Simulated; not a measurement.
# P_O (+1) in a 54-atom cell of MgO (Fm-3m), part 2 of 2

Wanted: the geometry of P_O at charge +1 in MgO (Fm-3m), and the states that it brings. We take a cell of 54 host atoms with 1 O taken out and 1 P put in.

Plane-wave PAW DFT, r2SCAN; relaxation and single points of a defect supercell at fixed charge in a uniform background.

So far: The structure; Geometry, r2SCAN.

## (3) Single point on the relaxed structure

Level of this step: plane-wave PAW DFT, r2SCAN; single point of a charged defect supercell on the structure relaxed with r2SCAN; PAW set soft_1.

The relaxed structure is kept and the sampling changed to a 2×2×2 shifted mesh. This run also reports how far each state near the gap is spread.

The sampling is now a 2×2×2 shifted mesh.

Input file qp1.point/input.yaml:

```yaml
crystal:
  checkpoint: "../qp1.relax_smeared.run"
  host: checkpoint
total_charge: 1
basis:
  ecutwfc: 500
  xc_grid: 2
hamiltonian:
  xc: r2scan
  pseudopotentials: { kind: paw, paw: { folder: soft_1 } }
kpoints:
  mp_grid: { grid: [2, 2, 2], shift: [0.5, 0.5, 0.5] }
scf:
  occupations: { method: fermi_dirac, width: 0.01 }
  max_iter: 100
output:
  forces: true
  eigenvalues: true
  charged_corrections:
    epsilon: 3.24
    static_epsilon: 10.37
    defect_position: [0.5, 0.5, 0.5]
  eigenstates: { localisation: true }
  populations: true
  band_densities: [{ bands: [v1, v1] }, { bands: [c1, c1] }]
  write_density: true
  write_potential: true
  volumetric_format: npy
  elf: true
checkpoint:
  read: "../qp1.relax_smeared.run"
  write: "../qp1.point.run"
  compress: false
  write_wavefunctions: false
  write_every: 100000
```

Launch:

```console
$ dft run input.yaml --threads 4 --pin off --max-ram 7536MiB --backend cpu --events-out ev --progress --plain --runs-dir out
```

Numbers of over 12 decimals in the logs are rounded to 6 here.

What it wrote:

```text
[...]
crystal.checkpoint: the structure is that of <dir>, a `relax` run, at its step 7: its result, under r2scan at a charge of 1 e; 54 atoms read, 0 with a starting moment; crystal.structure_sha256 for this input is
[...]
Crystal: 54 atoms, lattice volume = 502.776 Å³
Basis set: ecut = 500 eV, 12675 PW (Γ), exchange–correlation on 144×144×144 points (8 copies of the dense FFT grid, shifted against one another)
Bands: 269, of which v1, the nominal top of the filled ones, is band 215 counted from 1 (214 counted from 0)
Symmetry: 1 space group operations
[...]
k-points: 4 of 8 (time reversal used)
[...]
Stability of the state it starts from, as read at its close in the unpolarized treatment: not read negative (Ritz values of 1 − χ₀K, real part plus size of imaginary part, from 0.98 to 1.3, by its mixing steps under no symmetry)
[...]
SCF iter  10: F=-67646.415944 eV  HF=-67646.415944 eV  |F-HF|=1.61e-8  |Δ(HF+E_count)|=   1.52e-8  Δρ=2.36e-6  dr2=2.95e-8  dr2_τ=1.59e-9  ethr=2.33e-11  ⟨swp⟩=9.2  Hψ=5860  notcnv=0
SCF 1 converged in 10 iterations: F = -67646.415944 eV  dr2 = 2.95e-8
[...]
SCF converged after 10 iterations
Free energy (F): -67646.415944 eV
[...]
Internal energy: -67646.406213 eV  (E = F + TS)
E sigma→0 (E₀):  -67646.411078 eV
Entropy (-TS):   -0.009731 eV (-0.180 meV/atom)
Fermi energy:    9.145199 eV
[...]
--- Forces (eV/Å), atoms counted from 1 ---
  atom   1  Mg    -0.00039356    -0.00166848    -0.00121376
  atom   2  O      0.00069827    -0.00210524     0.00101278
  [... 9 atoms left out ...]
  atom  12  O     -0.03164558    -0.00147135     0.03594230
  [... 11 atoms left out ...]
  atom  24  O     -0.00216026    -0.02724813     0.02807301
  [... 3 atoms left out ...]
  atom  28  P     -0.00336284     0.00197559     0.00705947
  atom  29  Mg     0.01464155     0.02011914     0.00207369
  [... 3 atoms left out ...]
  atom  33  Mg     0.01175211     0.00054121     0.01519460
  [... 1 atom left out ...]
  atom  35  Mg     0.00433754    -0.01270225    -0.01868812
  [... 4 atoms left out ...]
  atom  40  O      0.03087580    -0.03345342     0.00245381
  [... 4 atoms left out ...]
  atom  45  Mg    -0.00341886     0.00527480     0.00880574
  [... 1 atom left out ...]
  atom  47  Mg    -0.00942283    -0.00249165    -0.02491949
  [... 3 atoms left out ...]
  atom  51  Mg    -0.01236775    -0.02068533    -0.00481438
  [... 3 atoms left out ...]
  max |Σ_I F_I| component: 3.05e-2 eV/Å
--- Charged-cell corrections in eV (Makov–Payne, q = +1.000 e, ε = 3.240 of the electrons, 10.370 with the ions) ---
[...]
E_corr1          = +0.807157  (monopole, q²α_M/2εL)
  F Makov-Payne    = n/a  (the rows are of the electrons' constant alone; dft place-levels tells what screens the charge)
[...]
--- Band table (eV) ---
[...]
[... further k-points left out ...]
--- Löwdin populations: 54 sites ---
  site symbol       q [e]
     0     Mg      8.4192
     1      O      7.4173
  [... 9 atoms left out ...]
    11      O      7.3591
  [... 11 atoms left out ...]
    23      O      7.3568
  [... 3 atoms left out ...]
    27      P      6.1754
    28     Mg      8.4369
  [... 3 atoms left out ...]
    32     Mg      8.4369
  [... 1 atom left out ...]
    34     Mg      8.4370
  [... 4 atoms left out ...]
    39      O      7.3602
  [... 4 atoms left out ...]
    44     Mg      8.4369
  [... 1 atom left out ...]
    46     Mg      8.4369
  [... 3 atoms left out ...]
    50     Mg      8.4369
  [... 3 atoms left out ...]
  spilling = 0.008394 (of n_electrons = 430.000000)
--- Band densities, each state counted as filled ---
  window                                       electrons  max residual (eV)  cut levels
  bands: [v1, v1]                               2.000000             4.0e-5           0
  bands: [c1, c1]                               2.000000             3.8e-5           0
```

Wall time 77 s (4 threads of Arm Neoverse V1, shared host); peak memory 3.4 GiB.

Under r2SCAN at a 2×2×2 shifted mesh the largest force component on this structure is 0.04 eV/Å.

States next to the filling edge at the first k-point, on the run's own zero (eigenstates.tsv). The participation number counts the atoms that a state is spread over, of 54; bands count from 0.

```tsv
spin	band	energy (eV)	occupation	participation	largest share on	share
both	208	7.410	2.00	26.9	O54	0.06
both	209	7.491	2.00	21.7	O2	0.08
both	210	7.491	2.00	21.6	O2	0.09
both	211	7.715	2.00	23.7	O36	0.06
both	212	7.716	2.00	23.7	O4	0.06
both	213	9.039	2.00	4.3	P28	0.46
both	214	9.246	0.00	4.3	P28	0.45
both	215	9.251	0.00	4.3	P28	0.45
both	216	14.242	0.00	53.0	O6	0.02
both	217	16.020	0.00	51.7	P28	0.03
both	218	16.465	0.00	44.2	P28	0.06
```

Löwdin populations of the atoms near the centre, and their excess over far atoms of the same element, which can also hold differences between inequivalent host sites (the log counts sites from 0):

```tsv
atom	distance from the centre (Å)	electrons	excess
P28	0.01	6.175	-
Mg47	2.31	8.437	0.005
Mg35	2.32	8.437	0.005
Mg51	2.32	8.437	0.005
Mg29	2.32	8.437	0.005
Mg45	2.32	8.437	0.005
Mg33	2.32	8.437	0.005
O24	2.98	7.357	-0.066
```

ELF in the ac plane at fractional y = 0.500, through the centre, with atoms of O and P within 0.45 Å of it. It is the smooth field of the valence electrons, not physical close to the nuclei.

Ten even steps from '0' (0.03) to '9' (0.89), each cell a mean:
```
1455300003664100025642000
2788851015888730047887400
2788885116887872048878840
1686488403884686127855872
0378678611687788314876885
1047888620158898401588986
0003676411113576200146774
0010122113542111001101221
1455200136888620014652000
3788741158889983037887410
3788884159733797227978840
1686487238930289525865872
0388688416982059723786885
1048888612898568831488886
1003677510379988630036774
0000123100014676411001231
1455200002432122113542000
3788851015887410037887400
2798885116888861038878840
1686488314875785127855872
0378678611786687214876884
1047888620378898301588885
0003677510025786300146774
0010123100111232100101221
```
Columns run along a (8.9 Å), rows up along c (8.9 Å). Atoms in or near the plane, at fractional coordinates: O at (0.17, 0.16), O at (0.16, 0.50), O at (0.17, 0.83), O at (0.50, 0.16), P at (0.50, 0.50), O at (0.50, 0.84), O at (0.83, 0.17), O at (0.84, 0.50), O at (0.83, 0.83).

Electrostatic potential energy in the ac plane at fractional y = 0.500, through the centre, with atoms of O and P within 0.45 Å of it. With pseudopotentials it is smooth inside the atoms' cores, unlike the true potential.

Ten even steps from '_' (-32 eV) to '@' (12 eV), each cell a mean:
```
@@@@@@@@@@@@@@@@@@@@@@@@@@@@@@@@@@@@@@@@@@@@@@@@@@
@@@@%%##%%@@@@@@@@@@@@**##@@@@@@@@@@@@%%##@@@@@@@@
@@@@++..::##@@@@@@@@##::..==@@@@@@@@@@--..==%%@@@@
@@@@++____::%%@@@@@@%%::____++@@@@@@@@==____==@@@@
@@@@%%==__..**@@@@@@@@**::..--@@@@@@@@%%::__::##@@
@@@@@@%%++==##@@@@@@@@@@##++**@@@@@@@@@@%%++++%%@@
@@@@@@@@@@@@@@@@@@@@@@@@@@@@@@@@@@@@@@@@@@@@@@@@@@
@@@@@@@@@@@@@@@@@@@@@@@@@@@@@@@@@@@@@@@@@@@@@@@@@@
@@@@@@@@@@@@@@@@@@@@%%%%@@@@@@@@@@@@@@@@@@@@@@@@@@
@@@@%%##@@@@@@@@@@%%++--==##@@@@@@@@@@%%##@@@@@@@@
@@@@==::--%%@@@@@@%%--____::##@@@@@@@@==..--##@@@@
@@@@++____--%%@@@@@@==______::%%@@@@@@++____--%%@@
@@@@%%--__..##@@@@@@##::______**@@@@@@%%::__..##@@
@@@@@@%%++==%%@@@@@@@@##--....**%%@@@@@@%%++==%%@@
@@@@@@@@@@@@@@@@@@@@@@@@%%##**%%@@@@@@@@@@@@@@@@@@
@@@@@@@@@@@@@@@@@@@@@@@@@@@@@@@@@@@@@@@@@@@@@@@@@@
@@@@@@@@@@@@@@@@@@@@@@@@@@@@@@@@@@@@@@@@@@@@@@@@@@
@@@@%%##@@@@@@@@@@@@@@%%@@@@@@@@@@@@@@%%##@@@@@@@@
@@@@++::--##@@@@@@@@##----**@@@@@@@@@@--..==%%@@@@
@@@@++..__::%%@@@@@@##..__..**@@@@@@@@==____==@@@@
@@@@%%--__..**@@@@@@@@==..__==@@@@@@@@##::__::##@@
@@@@@@%%++==##@@@@@@@@@@**--++@@@@@@@@@@##====%%@@
@@@@@@@@@@@@@@@@@@@@@@@@@@@@@@@@@@@@@@@@@@@@@@@@@@
@@@@@@@@@@@@@@@@@@@@@@@@@@@@@@@@@@@@@@@@@@@@@@@@@@
```
Columns run along a (8.9 Å; values clipped at the 3rd and 97th percentile), rows up along c (8.9 Å). Atoms in or near the plane, at fractional coordinates: O at (0.17, 0.16), O at (0.16, 0.50), O at (0.17, 0.83), O at (0.50, 0.16), P at (0.50, 0.50), O at (0.50, 0.84), O at (0.83, 0.17), O at (0.84, 0.50), O at (0.83, 0.83).

Valence density in the ac plane at fractional y = 0.500, through the centre, with atoms of O and P within 0.45 Å of it. It is the smooth field of the valence electrons, not physical close to the nuclei.

Ten even steps from '0' (0.1 e/Å³) to '9' (7.2 e/Å³), each cell a mean:
```
0000000000000000000000000
0011000000111000000110000
0025410000146300000353100
0027951000159720000398300
0003762000026730000158410
0000221000001210000012210
0000000000000000000000000
0000000000000000000000000
0000000000000000000000000
0011000000000000000110000
0025410000000000000254100
0027940000000000000289400
0014851000000000000148510
0001221000000000000012210
0000000000000000000000000
0000000000000000000000000
0000000000000000000000000
0011000000010000000110000
0025410000144200000353100
0027941000159610000388300
0014862000037730000158410
0000231000002320000012210
0000000000000000000000000
0000000000000000000000000
```
Columns run along a (8.9 Å), rows up along c (8.9 Å). Atoms in or near the plane, at fractional coordinates: O at (0.17, 0.16), O at (0.16, 0.50), O at (0.17, 0.83), O at (0.50, 0.16), P at (0.50, 0.50), O at (0.50, 0.84), O at (0.83, 0.17), O at (0.84, 0.50), O at (0.83, 0.83).

From the caveats of place-levels on the r2SCAN run of this state at a 2×2×2 shifted mesh, each cut to its opening words:

- charge +1: it parts from the run at its places by a charge that spreads by about 1.3 Å along one vector (1.3 Å or more is wide), by its potential at epsilon 3.24, taken [...]
- charge +1: its alignment with the host at atomic sites is doubtful: the cell is too small to show whether the defect's potential has decayed: take a larger one

## (4) Outcome

| Item | Value |
| --- | --- |
| charge | +1 |
| total moment | none, the run has no spin polarisation |
| energy over the lowest state of this charge, uncorrected | 0.48 eV |
| energy gained in the first finished relaxation of this state as set up | 4.32 eV, from the randomly displaced start |
| largest displacement from the ideal sites | 0.22 Å |
| neighbours of P28 | Mg 2.32, Mg 2.32, Mg 2.32, Mg 2.32, Mg 2.32, Mg 2.32 Å |
| correction by place-levels, image charge and alignment (r2SCAN) | 0.47 eV |
| move of P28 off its site | 0.00 Å |
| states at the filling edge | filled in part |

In words: At charge +1 the cell relaxes by 4.32 eV from its start (a figure that depends in part on that start) in its first finished relaxation; after the last one (r2SCAN) atoms stand up to 0.22 Å from the ideal sites. place-levels (r2SCAN) holds charge +1 at 2 μB (lowest) and 0 μB (0.47 eV over the lowest), and puts (+1/0) at 1.50 eV above the valence top, with a gap of 5.68 eV. Another run of this charge, with another spin or start, lies 0.48 eV lower under r2SCAN at a 2×2×2 shifted mesh, so this is not the ground state. The energy fell by 4.318 eV from the randomly displaced start; against the sites as typed, Mg29 ends farthest off, by 0.22 Å, once the mean shift is taken out. Under r2SCAN at a 2×2×2 shifted mesh, some levels at the filling edge are filled in part, under a smearing of 0.01 eV. Fixed occupations did not converge here, and a width of 0.01 eV did. Keep in mind: the images are only 8.9 Å apart; r2SCAN makes the gap too small and tends to spread out bound carriers.

[Logs are printed without paths, hosts, clocks, repeated set-up lines and the standing remarks that a program may print on its own settings, such as how far it seeks lower states.]

[Hosts, paths, dates, database ids (printed as entryN), source tags and the programs' standing remarks are cut or masked in the printed files.]

[A defect's name tells the site on which it was built; relaxed atoms can leave that site.]

[For some hosts the program warned that the k-mesh of the response run may be too coarse for force constants and the static dielectric constant; such warnings are not shown here.]
